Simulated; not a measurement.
Records of electronic-structure calculations.

### Tb (P6_3/mmc): phonon-mediated transition temperature

The structure is hexagonal, space group P6_3/mmc (No. 194). Conventional cell: a = 3.561 Å, b = 3.561 Å, c = 17.293 Å, α = 90.00°, β = 90.00°, γ = 120.00°. Nearest to Tb lie 12 Tb at 3.53 to 3.56 Å. Nearest to Tb lie 12 Tb at 3.53 to 3.56 Å.

* method: DFT PBE, scalar-relativistic, plane waves, norm-conserving pseudopotentials, 4f of the trivalent lanthanide in the core
* program: unnamed code
* settings of one run: cutoff 680.285 eV, 9×9×2 k-mesh, Methfessel-Paxton occupations, smearing width 0.2 eV, 12×12×8 scattering mesh, 3×3×1 q-mesh, PAW set nc
* cost: 5 runs, 22 min in all on 8 threads of Arm Neoverse V2, shared host (the runs of this entry)
* notes: This run has no spin polarisation, although Tb can carry a moment. The program’s warnings: eigensolver not converged and phonon interpolation lacks quadrupole term. The q mesh has one point along an axis, so branches along it are rough. The resistivity is not converged: the component that moves most changes by 34 % between the two finest meshes at 300 K. By the run’s own test λ is not converged in the fine mesh: it moves by 3 % between the two finest. The run’s transport test calls it not converged in the mesh; ρ(300 K) moves by 34 % in the component that moves most. These meshes are coarse. μ* is a typed number, phonons are harmonic, and spin fluctuations are left out; at μ* = 0.13 McMillan’s formula turns 1 % in λ into about 3.6 % in Tc.
* meshes: q 3×3×1, k 9×9×2, scattering 12×12×8
* coupling constant λ: 0.613
* log mean phonon energy ħω_log: 9.02 meV
* Allen–Dynes Tc at μ* = 0.1: 2.63 K
* Allen–Dynes Tc at μ* = 0.13: 1.87 K
* anisotropic Eliashberg Tc at μ* = 0.1: 2.58 K
* anisotropic Eliashberg Tc at μ* = 0.13: 1.8 K

In the last run (PBE, q 3×3×1, k 9×9×2, scattering 12×12×8), with λ = 0.61 and ħω_log = 9.02 meV, Tc at μ* = 0.13 is 1.8 K by McMillan's formula, 1.9 K by Allen and Dynes's and 1.8 K by the anisotropic Eliashberg equations. Raising μ* from 0.10 to 0.16 lowers the Allen–Dynes value from 2.6 to 1.2 K.

[Hosts, paths, dates, database ids (printed as entryN), source tags and the programs' standing remarks are cut or masked in the printed files.]
